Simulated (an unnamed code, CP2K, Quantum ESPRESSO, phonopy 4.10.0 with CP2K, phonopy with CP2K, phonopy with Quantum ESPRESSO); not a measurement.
# ZnS (F-43m): what a setting does to phonons from forces, part 2 of 2

Wanted: convergence of finite-displacement phonons of ZnS (F-43m).

Quantum ESPRESSO 7.5; DFT PBE, scalar-relativistic, plane waves, JTH PAW pseudopotentials (first level; the others are named where they enter).

So far, highest optical zone-centre mode (no LO-TO term) (cm⁻¹): step 5 (from forces to phonons, Quantum ESPRESSO PBE (own cell)) 259; step 7 (force constants by phonopy, cutoff 900 Ry, PBE, phonopy 4.10.0 with CP2K) 267.

The database entry behind the starting cell differs from later determinations by our own check (about 0.1 % short), so it need not match the best structure at ambient conditions.

## Step 10: From forces to phonons, cutoff 150 Ry

Level of this step: DFT PBE, Gaussian and plane waves, DZVP-MOLOPT-SR-GTH basis, GTH pseudopotentials (phonopy 4.10.0 with CP2K).

phonons.py

```python
import numpy as np
import phonopy

ph = phonopy.load('phonopy_disp.yaml', produce_fc=False, is_nac=False)
f = np.load('forces.npy')
ph.forces = f - f.mean(axis=1, keepdims=True)
ph.produce_force_constants()
ph.symmetrize_force_constants()
ph.run_qpoints([[0, 0, 0]])
print('THz', np.round(ph.qpoints.frequencies[0], 3))
ph.set_irreps([0, 0, 0], degeneracy_tolerance=0.05)
ph.show_irreps()
```

Run with:

```
> python phonons.py
```

Output:

```text
THz [-32.872 -32.872 -32.872  -0.     -0.     -0.   ]

-------------------------------
  Irreducible representations
-------------------------------
q-point: [0. 0. 0.]
Point group: -43m
Point group at q-point: -43m

Original rotation matrices:

     1         2         3         4         5         6
 --------  --------  --------  --------  --------  --------
  1  0  0  -1 -1 -1   0  1  0   0  0  1   0  0  1   1  0  0
  0  1  0   0  0  1   1  0  0  -1 -1 -1  -1 -1 -1   0  1  0
  0  0  1   1  0  0  -1 -1 -1   0  1  0   1  0  0  -1 -1 -1

     7         8         9        10        11        12
 --------  --------  --------  --------  --------  --------
[...]
13        14        15        16        17        18
 --------  --------  --------  --------  --------  --------
[...]
19        20        21        22        23        24
[...]
Transformation matrix:

-0.500  0.000 -0.500
 0.000  0.500  0.500
 0.500  0.500  0.000

Rotation matrices after transformation matrix:

     E        S4        C2        S4        C2        sgd
[...]
C2        sgd       C3        sgd       C3        S4
[...]
C3        sgd       C3        S4        C3        S4
 --------  --------  --------  --------  --------  --------
[...]
C3        sgd       C3        sgd       C3        S4
 --------  --------  --------  --------  --------  --------
[...]
0  0  1   0  0 -1   0  0 -1   0  0  1   0  0 -1   0  0  1
 -1  0  0   0 -1  0   1  0  0   0  1  0  -1  0  0   0 -1  0

Character table:

  1 ( -32.872): T2
    ( 3,   0.0) ( 1, 180.0) ( 1, 180.0) ( 1, 180.0) ( 1, 180.0) ( 1,   0.0)
    ( 1, 180.0) ( 1,   0.0) ( 0,   0.0) ( 1,   0.0) ( 0,   0.0) ( 1, 180.0)
    ( 0,   0.0) ( 1,   0.0) ( 0,   0.0) ( 1, 180.0) ( 0,   0.0) ( 1, 180.0)
[...]
4 (  -0.000): T2
[...]
( 0,   0.0) ( 1,   0.0) ( 0,   0.0) ( 1, 180.0) ( 0,   0.0) ( 1, 180.0)
    ( 0,   0.0) ( 1,   0.0) ( 0,   0.0) ( 1,   0.0) ( 0,   0.0) ( 1, 180.0)
```

The highest optical mode goes from 259 cm⁻¹ in the first run to 1096i cm⁻¹ in the same cell. An imaginary mode of 1096i cm⁻¹ appears.

## Step 11: The two compared: Quantum ESPRESSO PBE JTH PAW 50 (own cell) and CP2K PBE DZVP-MOLOPT-SR-GTH 150

Worked out from the results:

```
root-mean-square difference : 1356 cm⁻¹
largest difference          : 1356 cm⁻¹
```

Optical modes, paired by symmetry label. Frequencies side by side, by row:

```tsv
q (reciprocal lattice)	mode	Quantum ESPRESSO PBE JTH PAW 50 (own cell) (cm⁻¹)	CP2K PBE DZVP-MOLOPT-SR-GTH 150 (cm⁻¹)
0 0 0	4	259.5	-1096
0 0 0	5	259.5	-1096
0 0 0	6	259.5	-1096
```

The largest difference on the solved modes is 1356.0 cm⁻¹, 523 % of the first level's highest frequency, on a mode that goes from 259 to 1096i cm⁻¹.

## Step 12: Forces on displaced atoms, cutoff 250 Ry

forces.py

```python
import os
import numpy as np
from ase.io import read, write
from ase.units import Rydberg
from ase.calculators.cp2k import CP2K
from glob import glob

INP = '''&FORCE_EVAL
 &DFT
  &XC
   &XC_FUNCTIONAL PBE
   &END
  &END
  &MGRID
   REL_CUTOFF 60
  &END
  &QS
   EPS_DEFAULT 1E-12
  &END
  &KPOINTS
   SCHEME MONKHORST-PACK 8 8 8
   GAMMA_CENTERED T
  &END
  &SCF
   EPS_SCF 2E-8
   SCF_GUESS ATOMIC
   ADDED_MOS 8
   &DIAGONALIZATION
   &END
   &MIXING
    METHOD BROYDEN_MIXING
    ALPHA 0.2
    NBUFFER 10
   &END
   &SMEAR
    METHOD FERMI_DIRAC
    ELECTRONIC_TEMPERATURE 300
   &END
  &END
 &END
&END'''

def calculator(label):
    return CP2K(command='mpirun -n 4 cp2k.psmp -s', label=label, xc=None, basis_set='DZVP-MOLOPT-SR-GTH', basis_set_file='BASIS_MOLOPT',
                potential_file='GTH_POTENTIALS', pseudo_potential='GTH-PBE', cutoff=250 * Rydberg, max_scf=200,
                stress_tensor=False, print_level='MEDIUM', inp=INP)

forces = []
for name in sorted(glob('POSCAR-*')):
    atoms = read(name, format='vasp')
    atoms.calc = calculator(name.replace('POSCAR', 'disp'))
    forces.append(atoms.get_forces())
    print(name, 'energy', round(atoms.get_potential_energy(), 6), 'eV  largest force', round(float(abs(forces[-1]).max()), 5), 'eV/A', flush=True)
    atoms.calc.close()
np.save('forces.npy', np.array(forces))
```

POSCAR

```
Zn S 
 1.0000000000000000
    -2.7215423999999993    0.0000000000000000    2.7215423999999997
     0.0000000000000000    2.7215423999999957    2.7215423999999993
    -2.7215423999999993    2.7215423999999957    0.0000000000000000
 Zn  S  
   1   1
Direct
  0.2500000000000001  0.2500000000000000  0.2500000000000000
  0.0000000000000000  0.0000000000000000  0.0000000000000000
```

displace.py

```python
import phonopy
from phonopy.interface.calculator import read_crystal_structure, write_supercells_with_displacements

cell, info = read_crystal_structure('POSCAR', interface_mode='vasp')
ph = phonopy.Phonopy(cell, supercell_matrix=[1, 1, 1], primitive_matrix='P')
ph.generate_displacements(distance=0.02)
write_supercells_with_displacements('vasp', ph.supercell, ph.supercells_with_displacements)
ph.save('phonopy_disp.yaml')
print(len(ph.supercells_with_displacements), 'displaced supercells of', len(ph.supercell), 'atoms')
```

Run with:

```
> python displace.py
> python forces.py
```

Output:

```text
POSCAR-001 energy -1926.600638 eV  largest force 0.3715 eV/A
POSCAR-002 energy -1926.592215 eV  largest force 0.15008 eV/A
```

The largest force components lie between 0.15 and 0.37 eV/Å. Moving one of two atoms equals moving the other the opposite way, so to first order the two forces should match; they don't, which points to a grid ripple or an electronic state that jumps, and the modes from them can't be trusted. The forces don't sum to zero: up to 0.44 eV/Å is left over, a ripple of the grid that the frequencies inherit.

## Step 13: From forces to phonons, cutoff 250 Ry

phonons.py is that of step 10.

Run with:

```
> python phonons.py
```

Output:

```text
THz [-3.351 -3.351 -3.351 -0.    -0.     0.   ]

-------------------------------
  Irreducible representations
-------------------------------
q-point: [0. 0. 0.]
Point group: -43m
Point group at q-point: -43m

Original rotation matrices:

     1         2         3         4         5         6
 --------  --------  --------  --------  --------  --------
  1  0  0  -1 -1 -1   0  1  0   0  0  1   0  0  1   1  0  0
  0  1  0   0  0  1   1  0  0  -1 -1 -1  -1 -1 -1   0  1  0
  0  0  1   1  0  0  -1 -1 -1   0  1  0   1  0  0  -1 -1 -1

     7         8         9        10        11        12
 --------  --------  --------  --------  --------  --------
[...]
13        14        15        16        17        18
 --------  --------  --------  --------  --------  --------
[...]
19        20        21        22        23        24
[...]
Transformation matrix:

-0.500  0.000 -0.500
 0.000  0.500  0.500
 0.500  0.500  0.000

Rotation matrices after transformation matrix:

     E        S4        C2        S4        C2        sgd
[...]
C2        sgd       C3        sgd       C3        S4
[...]
C3        sgd       C3        S4        C3        S4
 --------  --------  --------  --------  --------  --------
[...]
C3        sgd       C3        sgd       C3        S4
 --------  --------  --------  --------  --------  --------
[...]
0  0  1   0  0 -1   0  0 -1   0  0  1   0  0 -1   0  0  1
 -1  0  0   0 -1  0   1  0  0   0  1  0  -1  0  0   0 -1  0

Character table:

  1 (  -3.351): T2
    ( 3,   0.0) ( 1, 180.0) ( 1, 180.0) ( 1, 180.0) ( 1, 180.0) ( 1,   0.0)
    ( 1, 180.0) ( 1,   0.0) ( 0,   0.0) ( 1,   0.0) ( 0,   0.0) ( 1, 180.0)
    ( 0,   0.0) ( 1,   0.0) ( 0,   0.0) ( 1, 180.0) ( 0,   0.0) ( 1, 180.0)
[...]
4 (  -0.000): T2
[...]
( 0,   0.0) ( 1,   0.0) ( 0,   0.0) ( 1, 180.0) ( 0,   0.0) ( 1, 180.0)
    ( 0,   0.0) ( 1,   0.0) ( 0,   0.0) ( 1,   0.0) ( 0,   0.0) ( 1, 180.0)
```

The highest optical mode goes from 259 cm⁻¹ in the first run to 112i cm⁻¹ in the same cell. An imaginary mode of 112i cm⁻¹ appears.

## Step 14: Side by side: Quantum ESPRESSO PBE JTH PAW 50 (own cell) and CP2K PBE DZVP-MOLOPT-SR-GTH 250

Numbers from this step:

| Item | Value |
| --- | --- |
| root-mean-square difference | 371.2 cm⁻¹ |
| largest difference | 371.2 cm⁻¹ |

Optical modes, paired by symmetry label. Frequencies side by side, by row:

```tsv
q (reciprocal lattice)	mode	Quantum ESPRESSO PBE JTH PAW 50 (own cell) (cm⁻¹)	CP2K PBE DZVP-MOLOPT-SR-GTH 250 (cm⁻¹)
0 0 0	4	259.5	-111.8
0 0 0	5	259.5	-111.8
0 0 0	6	259.5	-111.8
```

The largest difference on the solved modes is 371.2 cm⁻¹, 143 % of the first level's highest frequency, on a mode that goes from 259 to 112i cm⁻¹.

## Step 15: Displaced cells, cutoff 400 Ry

forces.py, as its differences from that of step 12:

```diff
@@ -44,3 +44,3 @@
     return CP2K(command='mpirun -n 4 cp2k.psmp -s', label=label, xc=None, basis_set='DZVP-MOLOPT-SR-GTH', basis_set_file='BASIS_MOLOPT',
-                potential_file='GTH_POTENTIALS', pseudo_potential='GTH-PBE', cutoff=250 * Rydberg, max_scf=200,
+                potential_file='GTH_POTENTIALS', pseudo_potential='GTH-PBE', cutoff=400 * Rydberg, max_scf=200,
                 stress_tensor=False, print_level='MEDIUM', inp=INP)
```

POSCAR is that of step 12.

displace.py is that of step 12.

Run with:

```
> python displace.py
> python forces.py
```

Output:

```text
POSCAR-001 energy -1926.540251 eV  largest force 0.07726 eV/A
POSCAR-002 energy -1926.539574 eV  largest force 0.08268 eV/A
```

The largest force components lie between 0.077 and 0.083 eV/Å. The forces don't sum to zero: up to 0.035 eV/Å is left over, a ripple of the grid that the frequencies inherit.

## Step 16: From forces to phonons, cutoff 400 Ry

phonons.py is that of step 13.

Run with:

```
> python phonons.py
```

Output:

```text
THz [-0.     0.     0.     7.508  7.508  7.508]

-------------------------------
  Irreducible representations
-------------------------------
q-point: [0. 0. 0.]
Point group: -43m
Point group at q-point: -43m

Original rotation matrices:

     1         2         3         4         5         6
 --------  --------  --------  --------  --------  --------
  1  0  0  -1 -1 -1   0  1  0   0  0  1   0  0  1   1  0  0
  0  1  0   0  0  1   1  0  0  -1 -1 -1  -1 -1 -1   0  1  0
  0  0  1   1  0  0  -1 -1 -1   0  1  0   1  0  0  -1 -1 -1

     7         8         9        10        11        12
 --------  --------  --------  --------  --------  --------
[...]
13        14        15        16        17        18
 --------  --------  --------  --------  --------  --------
[...]
19        20        21        22        23        24
[...]
Transformation matrix:

-0.500  0.000 -0.500
 0.000  0.500  0.500
 0.500  0.500  0.000

Rotation matrices after transformation matrix:

     E        S4        C2        S4        C2        sgd
[...]
C2        sgd       C3        sgd       C3        S4
[...]
C3        sgd       C3        S4        C3        S4
 --------  --------  --------  --------  --------  --------
[...]
C3        sgd       C3        sgd       C3        S4
 --------  --------  --------  --------  --------  --------
[...]
0  0  1   0  0 -1   0  0 -1   0  0  1   0  0 -1   0  0  1
 -1  0  0   0 -1  0   1  0  0   0  1  0  -1  0  0   0 -1  0

Character table:

  1 (  -0.000): T2
    ( 3,   0.0) ( 1, 180.0) ( 1, 180.0) ( 1, 180.0) ( 1, 180.0) ( 1,   0.0)
    ( 1, 180.0) ( 1,   0.0) ( 0,   0.0) ( 1,   0.0) ( 0,   0.0) ( 1, 180.0)
    ( 0,   0.0) ( 1,   0.0) ( 0,   0.0) ( 1, 180.0) ( 0,   0.0) ( 1, 180.0)
[...]
4 (   7.508): T2
[...]
( 0,   0.0) ( 1,   0.0) ( 0,   0.0) ( 1, 180.0) ( 0,   0.0) ( 1, 180.0)
    ( 0,   0.0) ( 1,   0.0) ( 0,   0.0) ( 1,   0.0) ( 0,   0.0) ( 1, 180.0)
```

The highest optical mode goes from 259 cm⁻¹ in the first run to 250 cm⁻¹ in the same cell.

## Step 17: The two compared: Quantum ESPRESSO PBE JTH PAW 50 (own cell) and CP2K PBE DZVP-MOLOPT-SR-GTH 400

Worked out from the results:

* root-mean-square difference: 9.04 cm⁻¹
* largest difference: 9.04 cm⁻¹

Optical modes, paired by symmetry label. Frequencies side by side, by row:

```tsv
q (reciprocal lattice)	mode	Quantum ESPRESSO PBE JTH PAW 50 (own cell) (cm⁻¹)	CP2K PBE DZVP-MOLOPT-SR-GTH 400 (cm⁻¹)
0 0 0	4	259.5	250.4
0 0 0	5	259.5	250.4
0 0 0	6	259.5	250.4
```

The largest difference on the solved modes is 9.0 cm⁻¹, 3.5 % of the first level's highest frequency, on a mode that goes from 259 to 250 cm⁻¹.

## Step 18: Forces on displaced atoms, cutoff 600 Ry

forces.py, as its differences from that of step 15:

```diff
@@ -44,3 +44,3 @@
     return CP2K(command='mpirun -n 4 cp2k.psmp -s', label=label, xc=None, basis_set='DZVP-MOLOPT-SR-GTH', basis_set_file='BASIS_MOLOPT',
-                potential_file='GTH_POTENTIALS', pseudo_potential='GTH-PBE', cutoff=400 * Rydberg, max_scf=200,
+                potential_file='GTH_POTENTIALS', pseudo_potential='GTH-PBE', cutoff=600 * Rydberg, max_scf=200,
                 stress_tensor=False, print_level='MEDIUM', inp=INP)
```

POSCAR is that of step 15.

displace.py is that of step 15.

Run with:

```
> python displace.py
> python forces.py
```

Output:

```text
POSCAR-001 energy -1926.53926 eV  largest force 0.08662 eV/A
POSCAR-002 energy -1926.539403 eV  largest force 0.07992 eV/A
```

The largest force components lie between 0.080 and 0.087 eV/Å.

## Step 19: From forces to phonons, cutoff 600 Ry

phonons.py is that of step 16.

Run with:

```
> python phonons.py
```

Output:

```text
THz [-0.    -0.     0.     8.096  8.096  8.096]

-------------------------------
  Irreducible representations
-------------------------------
q-point: [0. 0. 0.]
Point group: -43m
Point group at q-point: -43m

Original rotation matrices:

     1         2         3         4         5         6
 --------  --------  --------  --------  --------  --------
  1  0  0  -1 -1 -1   0  1  0   0  0  1   0  0  1   1  0  0
  0  1  0   0  0  1   1  0  0  -1 -1 -1  -1 -1 -1   0  1  0
  0  0  1   1  0  0  -1 -1 -1   0  1  0   1  0  0  -1 -1 -1

     7         8         9        10        11        12
 --------  --------  --------  --------  --------  --------
[...]
13        14        15        16        17        18
 --------  --------  --------  --------  --------  --------
[...]
19        20        21        22        23        24
[...]
Transformation matrix:

-0.500  0.000 -0.500
 0.000  0.500  0.500
 0.500  0.500  0.000

Rotation matrices after transformation matrix:

     E        S4        C2        S4        C2        sgd
[...]
C2        sgd       C3        sgd       C3        S4
[...]
C3        sgd       C3        S4        C3        S4
 --------  --------  --------  --------  --------  --------
[...]
C3        sgd       C3        sgd       C3        S4
 --------  --------  --------  --------  --------  --------
[...]
0  0  1   0  0 -1   0  0 -1   0  0  1   0  0 -1   0  0  1
 -1  0  0   0 -1  0   1  0  0   0  1  0  -1  0  0   0 -1  0

Character table:

  1 (   0.000): T2
    ( 3,   0.0) ( 1, 180.0) ( 1, 180.0) ( 1, 180.0) ( 1, 180.0) ( 1,   0.0)
    ( 1, 180.0) ( 1,   0.0) ( 0,   0.0) ( 1,   0.0) ( 0,   0.0) ( 1, 180.0)
    ( 0,   0.0) ( 1,   0.0) ( 0,   0.0) ( 1, 180.0) ( 0,   0.0) ( 1, 180.0)
[...]
4 (   8.096): T2
[...]
( 0,   0.0) ( 1,   0.0) ( 0,   0.0) ( 1, 180.0) ( 0,   0.0) ( 1, 180.0)
    ( 0,   0.0) ( 1,   0.0) ( 0,   0.0) ( 1,   0.0) ( 0,   0.0) ( 1, 180.0)
```

The highest optical mode goes from 259 cm⁻¹ in the first run to 270 cm⁻¹ in the same cell.

## Step 20: Side by side: Quantum ESPRESSO PBE JTH PAW 50 (own cell) and CP2K PBE DZVP-MOLOPT-SR-GTH 600

Numbers from this step:

| Property | Result |
| --- | --- |
| root-mean-square difference | 10.58 cm⁻¹ |
| largest difference | 10.58 cm⁻¹ |

Optical modes, paired by symmetry label. Frequencies side by side, by row:

```tsv
q (reciprocal lattice)	mode	Quantum ESPRESSO PBE JTH PAW 50 (own cell) (cm⁻¹)	CP2K PBE DZVP-MOLOPT-SR-GTH 600 (cm⁻¹)
0 0 0	4	259.5	270.1
0 0 0	5	259.5	270.1
0 0 0	6	259.5	270.1
```

The largest difference on the solved modes is 10.6 cm⁻¹, 4.1 % of the first level's highest frequency, on a mode that goes from 259 to 270 cm⁻¹.

## Step 21: All levels side by side

Results are set side by side.

Optical modes at the zone centre, no LO-TO term. Levels:

```tsv
level	volume (Å³/atom)	highest (cm⁻¹)	median (cm⁻¹)	lowest optical (cm⁻¹)	imaginary modes
Quantum ESPRESSO PBE JTH PAW 50 (own cell)	20.16	259.5	259.5	259.5	0
CP2K PBE DZVP-MOLOPT-SR-GTH 900	20.16	266.8	266.8	266.8	0
CP2K PBE DZVP-MOLOPT-SR-GTH 150	20.16	-1096	-1096	-1096	3
CP2K PBE DZVP-MOLOPT-SR-GTH 250	20.16	-111.8	-111.8	-111.8	3
CP2K PBE DZVP-MOLOPT-SR-GTH 400	20.16	250.4	250.4	250.4	0
CP2K PBE DZVP-MOLOPT-SR-GTH 600	20.16	270.1	270.1	270.1	0
```

The highest mode spans -1096.5 to 270.1 cm⁻¹ over the rows.

## Step 22: Results

```json
{
 "space group after relaxation": "F-43m",
 "highest and lowest optical mode, Quantum ESPRESSO PBE JTH PAW 50 (own cell)": "260 and 260 cm⁻¹",
 "highest and lowest optical mode, CP2K PBE DZVP-MOLOPT-SR-GTH 900": "267 and 267 cm⁻¹",
 "highest and lowest optical mode, CP2K PBE DZVP-MOLOPT-SR-GTH 150": "-1096 and -1096 cm⁻¹",
 "highest and lowest optical mode, CP2K PBE DZVP-MOLOPT-SR-GTH 250": "-112 and -112 cm⁻¹",
 "highest and lowest optical mode, CP2K PBE DZVP-MOLOPT-SR-GTH 400": "250 and 250 cm⁻¹",
 "highest and lowest optical mode, CP2K PBE DZVP-MOLOPT-SR-GTH 600": "270 and 270 cm⁻¹",
 "highest optical zone-centre mode (no LO-TO term) (first level)": "259.5 cm⁻¹"
}
```

What this shows: No other member holds the modes within 3 cm⁻¹ of CP2K PBE DZVP-MOLOPT-SR-GTH 900; the nearest moves one by 3.3 cm⁻¹, so the series doesn't show convergence. Against the plane-wave reference CP2K PBE DZVP-MOLOPT-SR-GTH 900 misses by 2.8 % of its highest frequency (root mean square), an offset that the series doesn't resolve (program, basis, potentials). With Quantum ESPRESSO PBE the optical modes of ZnS at the zone centre lie at 259 cm⁻¹, so it is stable at Γ. Without the LO-TO term the highest polar mode is the transverse one. Only CP2K PBE DZVP-MOLOPT-SR-GTH 150 and CP2K PBE DZVP-MOLOPT-SR-GTH 250 have imaginary modes at the zone centre. All members share one cell. These are harmonic frequencies at zero temperature: anharmonic shifts and linewidths and thermal expansion are left out.

[Host names and launcher messages were left out of these logs when they were recorded.]

[Logs are printed without paths, hosts, clocks, repeated set-up lines and the standing remarks that a program may print on its own settings, such as how far it seeks lower states.]

[Hosts, paths, dates, database ids (printed as entryN), source tags and the programs' standing remarks are cut or masked in the printed files.]
